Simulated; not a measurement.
## How CdSe absorbs and reflects light

Wanted: where CdSe starts to absorb, how strongly, and its refractive index.

Program: an electronic-structure code. Level of theory: DFT, PBE, plane-wave PAW, default files, scalar-relativistic, independent-particle optical response without local fields. Results are calculated unless marked as measured.

## 1. The structure

Symmetry: F-43m, No. 216, cubic system. The conventional cell has a = 6.141 Å, b = 6.141 Å, c = 6.141 Å, α = 90.00°, β = 90.00°, γ = 90.00°. Nearest to Cd lie 4 Se at 2.66 Å. Nearest to Se lie 4 Cd at 2.66 Å. Farther neighbours and most contacts between anions are not listed.

## 2. Ground state and bands

First the ground state: is it a metal or has it a gap?

This step: DFT, PBE, plane-wave PAW, default files, scalar-relativistic, ground state.

Input file input.yaml:

```yaml
crystal:
  lattice:
    - [0.0, 3.0702711986, 3.0702711986]
    - [3.0702711986, 0.0, 3.0702711986]
    - [3.0702711986, 3.0702711986, 0.0]
  atoms:
    - { symbol: Cd, position: [0.0, 0.0, 0.0] }
    - { symbol: Se, position: [0.25, 0.25, 0.25] }
kpoints:
  mp_grid: { grid: [7, 7, 7] }
  band_path:
    path:
      - [[0.0, 0.0, 0.0], [0.5, 0.0, 0.5], [0.5, 0.25, 0.75], [0.375, 0.375, 0.75], [0.0, 0.0, 0.0], [0.5, 0.5, 0.5], [0.625, 0.25, 0.625], [0.5, 0.25, 0.75], [0.5, 0.5, 0.5], [0.375, 0.375, 0.75]]
      - [[0.625, 0.25, 0.625], [0.5, 0.0, 0.5]]
    npoints: 5
scf:
  occupations: { method: fermi_dirac, width: 0.05 }
  n_extra_bands: 6
hamiltonian:
  xc: pbe
  pseudopotentials: { kind: paw }
output:
  forces: true
  stress: true
  populations: true
  write_bands: true
```

On the command line:

```bash
> dft run input.yaml --threads 4 --pin off --max-ram 8192MiB --backend cpu --events-out ev --progress --plain --runs-dir out
```

Numbers of over 12 decimals in the logs are rounded to 6 here.

Output:

```text
scf.n_extra_bands = 6 over 18 filled bands (N_el = 36.0): the run solves 24 bands
Engine: dft, x86_64-unknown-linux-gnu
Pseudopotentials: kind: paw
Pseudopotential: Cd, paw, valence charge 20, recommended cutoff 420 eV (normal), Cd.paw
Pseudopotential: Se, paw, valence charge 16, recommended cutoff 420 eV (normal), Se.paw
Functional definition: PBE
  parameter kappa = 0.804
  parameter beta = 0.066725
  exchange = pbe_x(kappa = kappa, mu = beta*pi^2/3)
  correlation = pbe_c(beta = beta)
Crystal: 2 atoms, lattice volume = 57.884 Å³
Basis set: ecut = 420 eV, 1139 PW (Γ), exchange–correlation on 60×60×60 points (8 copies of the dense FFT grid, shifted against one another)
Bands: 24, of which v1, the nominal top of the filled ones, is band 18 counted from 1 (17 counted from 0)
Symmetry: 24 space group operations
Space group: F-43m (ITA 216), of the structure as read, at distance tolerance 3.9e-5 Å
k-points: 20 of 343 (time reversal used)
Non-local potential: Cd, projectors of the file, l = 0: 3, l = 1: 2, l = 2: 2, l = 3: 1
Non-local potential: Se, projectors of the file, l = 0: 2, l = 1: 2, l = 2: 3, l = 3: 1
PAW form: soft (Blöchl's): semilocal exchange-correlation on the pseudo side does not see the compensation charge
PAW one-centre angular grid: Cd, 590 points (default); XC on 64 Gauss nodes
PAW one-centre angular grid: Se, 590 points (default); XC on 64 Gauss nodes
Initial density: superposition of atomic densities (neutral atoms: chi_scale 0, normalization atom), corrected by the library's trained network
Initial wavefunctions: pseudopotential atomic-orbital guess
Functional: x = pbe(κ = 0.804, μ = 0.219515), c = pbe(β = 0.066725)
SCF iter   1: F=—  HF=-13724.788340 eV  |F-HF|=—  |Δ(HF+E_count)|=         —  Δρ=9.97e-4  dr2=1.23e-3  ethr=1.77e-3  ⟨swp⟩=5.8  Hψ=2105  notcnv=0
preconditioner: auto → none  [insulator: Δε(μ)=0.536 eV  Ē_g=13.587 eV  σ=0.050 eV  W_gap=0.99  n_scr=14 (ndim 8)  ℏωp=20.7 eV  f_vac=0.215  D(μ)=0.00/eV (n_scr^D=0)  ε∞_Penn≈3.3]
SCF iter   2: F=—  HF=-13724.788898 eV  |F-HF|=—  |Δ(HF+E_count)|=   5.59e-4  Δρ=3.57e-4  dr2=5.82e-5  ethr=3.40e-6  ⟨swp⟩=2.0  Hψ=825  notcnv=0  defer=15
SCF iter   3: F=—  HF=-13724.788934 eV  |F-HF|=—  |Δ(HF+E_count)|=   3.56e-5  Δρ=1.53e-4  dr2=1.32e-5  ethr=1.62e-7  ⟨swp⟩=2.0  Hψ=775  notcnv=0  defer=15
SCF iter   4: F=—  HF=-13724.788957 eV  |F-HF|=—  |Δ(HF+E_count)|=   2.33e-5  Δρ=7.24e-5  dr2=3.46e-6  ethr=3.66e-8  ⟨swp⟩=2.0  Hψ=620  notcnv=0  defer=15
SCF iter   5: F=—  HF=-13724.788965 eV  |F-HF|=—  |Δ(HF+E_count)|=   7.99e-6  Δρ=1.98e-5  dr2=2.25e-7  ethr=9.60e-9  ⟨swp⟩=2.0  Hψ=633  notcnv=0  defer=15
SCF iter   6: F=-13724.788966 eV  HF=-13724.788966 eV  |F-HF|=1.55e-8  |Δ(HF+E_count)|=   6.09e-7  Δρ=3.70e-6  dr2=7.73e-9  ethr=2.78e-10  ⟨swp⟩=7.7  Hψ=2061  notcnv=0
SCF 1 converged in 6 iterations: F = -13724.788966 eV  dr2 = 7.73e-9
  greatest PAW one-centre occupation: 1.000 electrons in one spin orbital (limit 2), on the Cd atom at site 0 (counted from 0), in its partial waves of l = 0
NSCF: frozen V_eff on 52 k-points
SCF converged after 6 iterations
Free energy (F): -13724.788966 eV
Harris-Foulkes:  -13724.788966 eV  (|F-HF|=1.55e-8)
Internal energy: -13724.788934 eV  (E = F + TS)
E sigma→0 (E₀):  -13724.788950 eV
Entropy (-TS):   -0.000032 eV (-0.016 meV/atom)
Fermi energy:    7.381139 eV
--- Per-component energies (eV) ---
  E_band       = -902.172535
  E_kinetic    = 623.374272
  E_local      = -6441.800427  (includes V_loc(G=0)·N_el)
  E_nonlocal   = -562.248585
  E_hartree    = 3059.769365
  E_xc         = -280.845620
  E_vxc        = -319.655653  (∫ρ·V_xc dr)
  E_paw        = -5994.750975  (= ΣΔE_a)
  E_vpaw       = -321.379003  (= ΣTr[D̂ρ^β])
  E_aug_tail   = -0.000610  (compensation charges beyond the density's cutoff)
  E_ewald      = -4128.286353
  E_smearing   = -0.000032  (= −TS)
  E_closure    = 0.000000  (closes the sum)
  Σ components = -13724.788966   (vs F -13724.788966, Δ=0.00e0)
--- Forces (eV/Å), atoms counted from 1 ---
  atom   1  Cd     0.00000000    -0.00000000     0.00000000
  atom   2  Se    -0.00000000     0.00000000     0.00000000
  max |Σ_I F_I| component: 1.11e-16 eV/Å
--- Stress (GPa, compression-positive) ---
        1.287485      -0.000000      -0.000000
        0.000000       1.287485       0.000000
       -0.000000       0.000000       1.287485
  P = ⅓ Tr σ = 1.2875 GPa (12.875 kbar)
--- Band table (eV; the first three rows and the last of 20) ---
  k-point 0: bands = [... 14 lower, -0.4197, 7.0719, 7.0719, 7.0719, 7.6217, 13.0127, 13.0127, 13.0127, ... 2 higher]
  k-point 1: bands = [... 14 lower, -0.4205, 5.6807, 6.9213, 6.9213, 8.7566, 12.7662, 13.2568, 13.2568, ... 2 higher]
  k-point 2: bands = [... 14 lower, -0.4150, 4.1158, 6.6156, 6.6156, 9.3951, 13.2025, 13.5561, 13.5561, ... 2 higher]
  k-point 19: bands = [... 14 lower, 0.0101, 3.2218, 4.7279, 5.3895, 11.5000, 12.3770, 13.8199, 15.0488, ... 2 higher]
--- Löwdin populations: 2 sites ---
  site symbol       q [e]
     0     Cd     18.7790
     1     Se     17.0315
  spilling = 0.005262 (of n_electrons = 36.000000)
```

Wall time 5.2 s (4 threads of Intel Xeon at 2.50GHz (Skylake/Cascade Lake), shared host); peak memory 0.39 GiB.

Numbers from this step:

- free energy: -13724.7890 eV
- Fermi energy: 7.381 eV
- gap by band count: 0.5498 eV
- electrons: 36
- symmetry operations: 24
- pressure: 1.287 GPa
- volume: 57.88 Å³
- gap on the path: 0.5498 eV
- least direct gap on the path: 0.5498 eV

There is a gap, 0.55 eV on the path, so no carriers' term is needed. The cell is left with a pressure of 1.3 GPa, as it stands unrelaxed at this level.

Electronic bands along the path, in eV, zero at the Fermi level; v1 is the highest filled band, c1 the lowest empty one:

```
          point     v4     v3     v2     v1    c1    c2    c3    c4
              Γ  -7.80  -0.31  -0.31  -0.31  0.24  5.63  5.63  5.63
0.60 of the way  -7.76  -3.26  -1.54  -1.54  3.18  3.64  7.49  7.85
              X  -7.47  -4.25  -2.06  -2.06  2.89  3.43  8.65  9.74
0.60 of the way  -7.39  -4.19  -2.31  -2.29  3.88  4.12  7.50  7.82
              W  -7.35  -4.16  -2.43  -2.40  4.60  4.91  6.11  7.29
0.60 of the way  -7.38  -4.18  -2.65  -1.93  3.77  4.79  7.10  7.78
              K  -7.39  -4.19  -2.70  -1.75  3.41  4.78  7.88  8.21
0.40 of the way  -7.68  -3.59  -2.03  -0.90  3.17  5.60  5.81  6.59
              Γ  -7.80  -0.31  -0.31  -0.31  0.24  5.63  5.63  5.63
0.40 of the way  -7.80  -2.35  -0.58  -0.58  1.74  5.42  6.03  6.03
              L  -7.53  -4.53  -1.02  -1.02  2.05  6.14  6.14  7.01
0.40 of the way  -7.49  -4.40  -1.77  -1.21  2.89  5.45  6.63  7.08
              U  -7.39  -4.19  -2.70  -1.75  3.41  4.78  7.88  8.21
0.40 of the way  -7.38  -4.18  -2.65  -1.93  3.77  4.79  7.10  7.78
              W  -7.35  -4.16  -2.43  -2.40  4.60  4.91  6.11  7.29
0.40 of the way  -7.42  -4.23  -2.42  -1.65  3.82  5.06  6.31  8.03
              L  -7.53  -4.53  -1.02  -1.02  2.05  6.14  6.14  7.01
0.40 of the way  -7.49  -4.40  -1.77  -1.21  2.89  5.45  6.63  7.08
              K  -7.39  -4.19  -2.70  -1.75  3.41  4.78  7.88  8.21
      jump to U  -7.39  -4.19  -2.70  -1.75  3.41  4.78  7.88  8.21
0.40 of the way  -7.42  -4.22  -2.42  -1.94  3.20  3.97  8.24  8.96
              X  -7.47  -4.25  -2.06  -2.06  2.89  3.43  8.65  9.74
```

## 3. Spectrum

The spectrum is a sum over vertical transitions between filled and empty bands at the fixed density, so many empty bands are needed.

This step: DFT, PBE, plane-wave PAW, default files, scalar-relativistic, independent-particle optical response without local fields.

input.yaml, the sections that differ from step 2:

```yaml
kpoints:
  mp_grid: { grid: [7, 7, 7] }
scf:
  occupations: { method: fixed }
output:
  optics:
    e_range: [0, 14]
    de: 0.05
    sigma: 0.1
    nscf_kmesh: { grid: [6, 6, 6] }
    bands: { spectra_wanted_up_to: 14 }
# crystal, hamiltonian: as in step 2
```

Output:

```text
[...]
Crystal: 2 atoms, lattice volume = 57.884 Å³
Basis set: ecut = 420 eV, 1139 PW (Γ)
Bands: 22, of which v1, the nominal top of the filled ones, is band 18 counted from 1 (17 counted from 0)
[... 1 set-up line as in the run before ...]
[...]
k-points: 20 of 343 (time reversal used)
[...]
SCF iter   1: F=—  HF=-13724.788481 eV  |F-HF|=—  |Δ(HF+E_count)|=         —  Δρ=1.01e-3  dr2=1.26e-3  ethr=1.77e-3  ⟨swp⟩=4.8  Hψ=1616  notcnv=0  defer=37
[...]
SCF iter   8: F=-13724.788967 eV  HF=-13724.788967 eV  |F-HF|=7.28e-12  |Δ(HF+E_count)|=  1.27e-11  Δρ=1.08e-7  dr2=5.18e-12  ethr=1.00e-12  ⟨swp⟩=3.1  Hψ=1712  notcnv=0
SCF 1 converged in 8 iterations: F = -13724.788967 eV  dr2 = 5.18e-12
[...]
NSCF: frozen V_eff on 16 k-points
[...]
output.optics: what the bands over the 36 summed would add to eps1, eps2 and the energy-loss function is held between a lower and an upper bound (8 Lanczos steps). eps1, eps2 and their loss function (loss_summed_bands) are given on every row as the summed bands alone make them. Along an axis, on a row where the two bounds hold the loss function to about 1 % of the greater of itself and 0.5 % of |1/eps|, its cell (loss_completed) is given, with the completed eps1 and eps2 that it is formed of (a cell that is left empty reads nan in the table and null in the record). The two bounds hold it so along every axis on all 281 rows up to 14.000 eV. [rest of the remark cut]
SCF converged after 8 iterations
Free energy (F): -13724.788967 eV
[...]
Internal energy: -13724.788967 eV  (E = F + TS)
E sigma→0 (E₀):  -13724.788967 eV
Fermi energy:    7.071907 eV
[...]
--- Band table (eV; the first three rows and the last of 20) ---
  k-point 0: bands = [... 14 lower, -0.4197, 7.0719, 7.0719, 7.0719, 7.6216, 13.0127, 13.0127, 13.0127]
  k-point 1: bands = [... 14 lower, -0.4205, 5.6807, 6.9213, 6.9213, 8.7566, 12.7661, 13.2568, 13.2568]
  k-point 2: bands = [... 14 lower, -0.4151, 4.1158, 6.6157, 6.6157, 9.3951, 13.2024, 13.5561, 13.5561]
  k-point 19: bands = [... 14 lower, 0.0101, 3.2218, 4.7279, 5.3895, 11.5000, 12.3769, 13.8199, 15.0487]
```

It took 21 s on 4 threads; peak memory 0.62 GiB; 56 s of CPU time.

Numbers from this step:

| Quantity | Value |
| --- | --- |
| electronic dielectric constant ε∞, mean over x, y and z (by symmetry where fewer were run) | 8.301 |
| absorption onset, first axis (α over 10⁴ cm⁻¹, or the direct gap if that lies higher) | 0.6311 eV |
| main peak of Im epsilon, first axis | 5.144 eV |
| photocurrent from vertical transitions in a film 500 nm thick on a perfect mirror (two passes), AM1.5G, no front reflection, all carriers collected | 60.95 mA/cm² |
| least direct gap on the mesh | 0.5497 eV |
| bands summed | 36 |
| spectra valid up to | 23.34 eV |
| program's estimate of the k-sum error in Im epsilon | 0.24 % |
| electrons in the f-sum | 12.17 |

The Im ε, any direction by photon energy; read off at these points:

```
photon energy (eV)  Im ε, any direction
             0.250                    0
             0.500                0.180
             0.750                 1.45
             1.000                 1.80
             1.250                 1.94
             1.500                 2.08
             1.750                 2.23
             2.000                 2.41
             2.250                 2.67
             2.500                 3.07
             2.750                 3.80
             3.000                 5.97
             3.150                 7.58
             3.250                 7.34
             3.500                 6.41
             3.750                 5.74
             4.000                 5.28
             4.250                 5.04
             4.500                 5.06
             4.750                 5.58
             5.000                 9.67
             5.150                 12.4
             5.250                 10.9
             5.500                 9.21
             5.750                 7.27
             6.000                 5.57
             6.250                 5.04
             6.500                 6.53
             6.650                 8.84
             6.750                 7.77
             7.000                 7.12
             7.150                 8.00
             7.250                 7.40
             7.500                 5.98
             7.750                 4.75
             8.000                 3.38
             8.250                 2.59
             8.500                 2.26
             8.750                 2.03
             9.000                 1.63
             9.250                 1.50
             9.500                 1.40
             9.750                 1.55
            10.000                 1.40
            10.250                 1.34
            10.500                 1.51
            10.750                 1.52
            11.000                 1.34
            11.250                 1.27
            11.500                 1.23
            11.750                0.874
            12.000                0.764
            12.250                0.780
            12.500                0.689
            12.750                0.747
            13.000                0.839
            13.250                0.761
            13.500                0.683
            13.750                0.832
            14.000                 1.20
```

Re ε, any direction against photon energy:

```csv
photon energy (eV),"Re ε, any direction"
0.0,8.30
0.5,9.09
1.0,8.49
1.5,8.12
2.0,8.19
2.5,8.70
3.0,9.79
3.5,5.51
4.0,5.11
4.5,5.92
5.0,8.49
5.5,0.993
6.0,0.152
6.5,3.48
7.0,0.0310
7.5,-2.76
8.0,-3.19
8.5,-1.96
9.0,-1.42
9.5,-0.756
10.0,-0.591
10.5,-0.233
11.0,-0.470
11.5,-0.504
12.0,-0.202
12.5,0.0399
13.0,0.213
13.5,0.340
14.0,0.368
```

Loss function −Im 1/ε at q → 0, any direction against energy loss; read off at these points:

energy loss (eV), loss function −Im 1/ε at q → 0, any direction and a bar:
```
     0.00       0.00 
     0.50       0.00 
     1.00       0.02 
     1.50       0.03 #
     2.00       0.03 #
     2.50       0.04 #
     3.00       0.05 #
     3.50       0.09 ##
     4.00       0.10 ##
     4.50       0.08 ##
     5.00       0.06 #
     5.50       0.11 ##
     6.00       0.18 ####
     6.50       0.12 ##
     7.00       0.14 ###
     7.50       0.14 ###
     8.00       0.16 ###
     8.50       0.25 #####
     9.00       0.35 #######
     9.50       0.55 ###########
    10.00       0.61 #############
    10.50       0.65 #############
    11.00       0.66 ##############
    11.50       0.70 ##############
    12.00       1.22 #########################
    12.50       1.45 ##############################
    13.00       1.12 #######################
    13.35       1.30 ###########################
    13.50       1.17 ########################
    14.00       0.76 ################
```

The reflectivity at normal incidence, any direction has structure finer than the step of the table below, so its rows give means over 0.5 eV, whole bins alone (the curve runs from 0 to 14 eV). Peaks (eV: height): 3.10: 32.3, 5.20: 41.3, 8.00: 53.6, 11.70: 32.3.

Table of reflectivity at normal incidence, any direction by photon energy; means over each step:

photon energy (eV), reflectivity at normal incidence, any direction (%) and a bar from the least value:
```
      0.5       25.0 ###########
      1.0       24.6 ###########
      1.5       24.1 ##########
      2.0       24.5 ###########
      2.5       26.3 ############
      3.0       30.6 ###############
      3.5       28.4 #############
      4.0       25.3 ###########
      4.5       25.6 ############
      5.0       35.4 ##################
      5.5       38.8 #####################
      6.0       32.0 ################
      6.5       30.7 ###############
      7.0       38.7 #####################
      7.5       46.8 ##########################
      8.0       52.1 ##############################
      8.5       47.6 ###########################
      9.0       44.2 #########################
      9.5       33.9 #################
     10.0       29.0 ##############
     10.5       23.7 ##########
     11.0       26.6 ############
     11.5       28.7 ##############
     12.0       25.1 ###########
     12.5       16.7 #####
     13.0       12.2 ##
     13.5        9.1
```

Refractive index n and extinction k against photon energy:

| photon energy (eV) | n | k |
| --- | --- | --- |
| 0.0 | 2.88 | 0 |
| 0.5 | 3.01 | 0.0299 |
| 1.0 | 2.93 | 0.306 |
| 1.5 | 2.87 | 0.362 |
| 2.0 | 2.89 | 0.416 |
| 2.5 | 2.99 | 0.513 |
| 3.0 | 3.26 | 0.916 |
| 3.5 | 2.64 | 1.21 |
| 4.0 | 2.50 | 1.06 |
| 4.5 | 2.62 | 0.966 |
| 5.0 | 3.27 | 1.48 |
| 5.5 | 2.26 | 2.03 |
| 6.0 | 1.69 | 1.65 |
| 6.5 | 2.33 | 1.40 |
| 7.0 | 1.89 | 1.88 |
| 7.5 | 1.38 | 2.16 |
| 8.0 | 0.854 | 1.98 |
| 8.5 | 0.719 | 1.57 |
| 9.0 | 0.610 | 1.34 |
| 9.5 | 0.648 | 1.08 |
| 10.0 | 0.680 | 1.03 |
| 10.5 | 0.804 | 0.938 |
| 11.0 | 0.690 | 0.973 |
| 11.5 | 0.643 | 0.957 |
| 12.0 | 0.543 | 0.704 |
| 12.5 | 0.604 | 0.570 |
| 13.0 | 0.734 | 0.571 |
| 13.5 | 0.743 | 0.460 |
| 14.0 | 0.900 | 0.665 |

From ε follow the optical constants at some laser and lamp lines:

```csv
wavelength (nm),n,k,R (%),1/α
1550,2.99,0.260,25.2,475 nm
1064,2.90,0.328,24.3,258 nm
800,2.87,0.367,24.0,173 nm
405,3.23,1.067,32.1,30 nm
308,2.50,1.051,25.1,23 nm
248,3.27,1.476,35.9,13 nm
193,2.11,1.294,25.6,12 nm
```

Rows near the edge hang on the gap, which this functional as a rule makes too small, and phonon-assisted absorption is left out.

A polished face would reflect 25 % of daylight and look grey (CIE x = 0.303, y = 0.316 under D65).

The f-sum over the summed bands holds 12.2 of the cell's 36 electrons outside the frozen cores, 20 of which lie in bands more than 12 eV below the Fermi level, whose transitions come at higher energies. Up to 14 eV the strength has a mean oscillator energy of 5.0 eV, close to the main peak.

## 4. Outcome

```
gap on the path                                                                                                                                     : 0.550 eV
least direct gap on the path                                                                                                                        : 0.550 eV
electronic dielectric constant ε∞, mean over x, y and z (by symmetry where fewer were run) (independent particles)                                  : 8.30
absorption onset, first axis (α over 10⁴ cm⁻¹, or the direct gap if that lies higher)                                                               : 0.631 eV
main peak of Im epsilon, first axis                                                                                                                 : 5.14 eV
photocurrent from vertical transitions in a film 500 nm thick on a perfect mirror (two passes), AM1.5G, no front reflection, all carriers collected : 60.9 mA/cm²
```

**Reading.** At this level (PBE, independent particles) CdSe has ε∞ = 8.30 and n = 2.99 at 1550 nm; absorption sets in near 0.6 eV, and Im ε peaks at 5.1 eV. The gap on the path is direct, 0.55 eV. The absorption coefficient passes 10⁴ cm⁻¹ at 0.63 eV, in the infrared, so it absorbs across the visible. Distinct maxima of Im ε, read by a parabola through the highest points, lie at 3.17 eV (7.6), 5.14 eV (12), 6.63 eV (8.9) and 7.15 eV (8.0). The f-sum over the summed bands holds 12.2 of the cell's 36 electrons outside the frozen cores, 20 of which lie in bands more than 12 eV below the Fermi level, whose transitions come at higher energies. Up to 14 eV the strength has a mean oscillator energy of 5.0 eV, close to the main peak. A polished face would reflect 25 % of daylight and look grey (CIE x = 0.303, y = 0.316 under D65). Excitons and phonon-assisted transitions are missing, and so are local fields; PBE gaps are as a rule too small, which pulls the onset down and ε∞ up. In the base run ε includes the program's bounded estimate of what the bands above those summed add.

[Logs are printed without paths, hosts, clocks, repeated set-up lines and the standing remarks that a program may print on its own settings, such as how far it seeks lower states.]

[Hosts, paths, dates, database ids (printed as entryN), source tags and the programs' standing remarks are cut or masked in the printed files.]
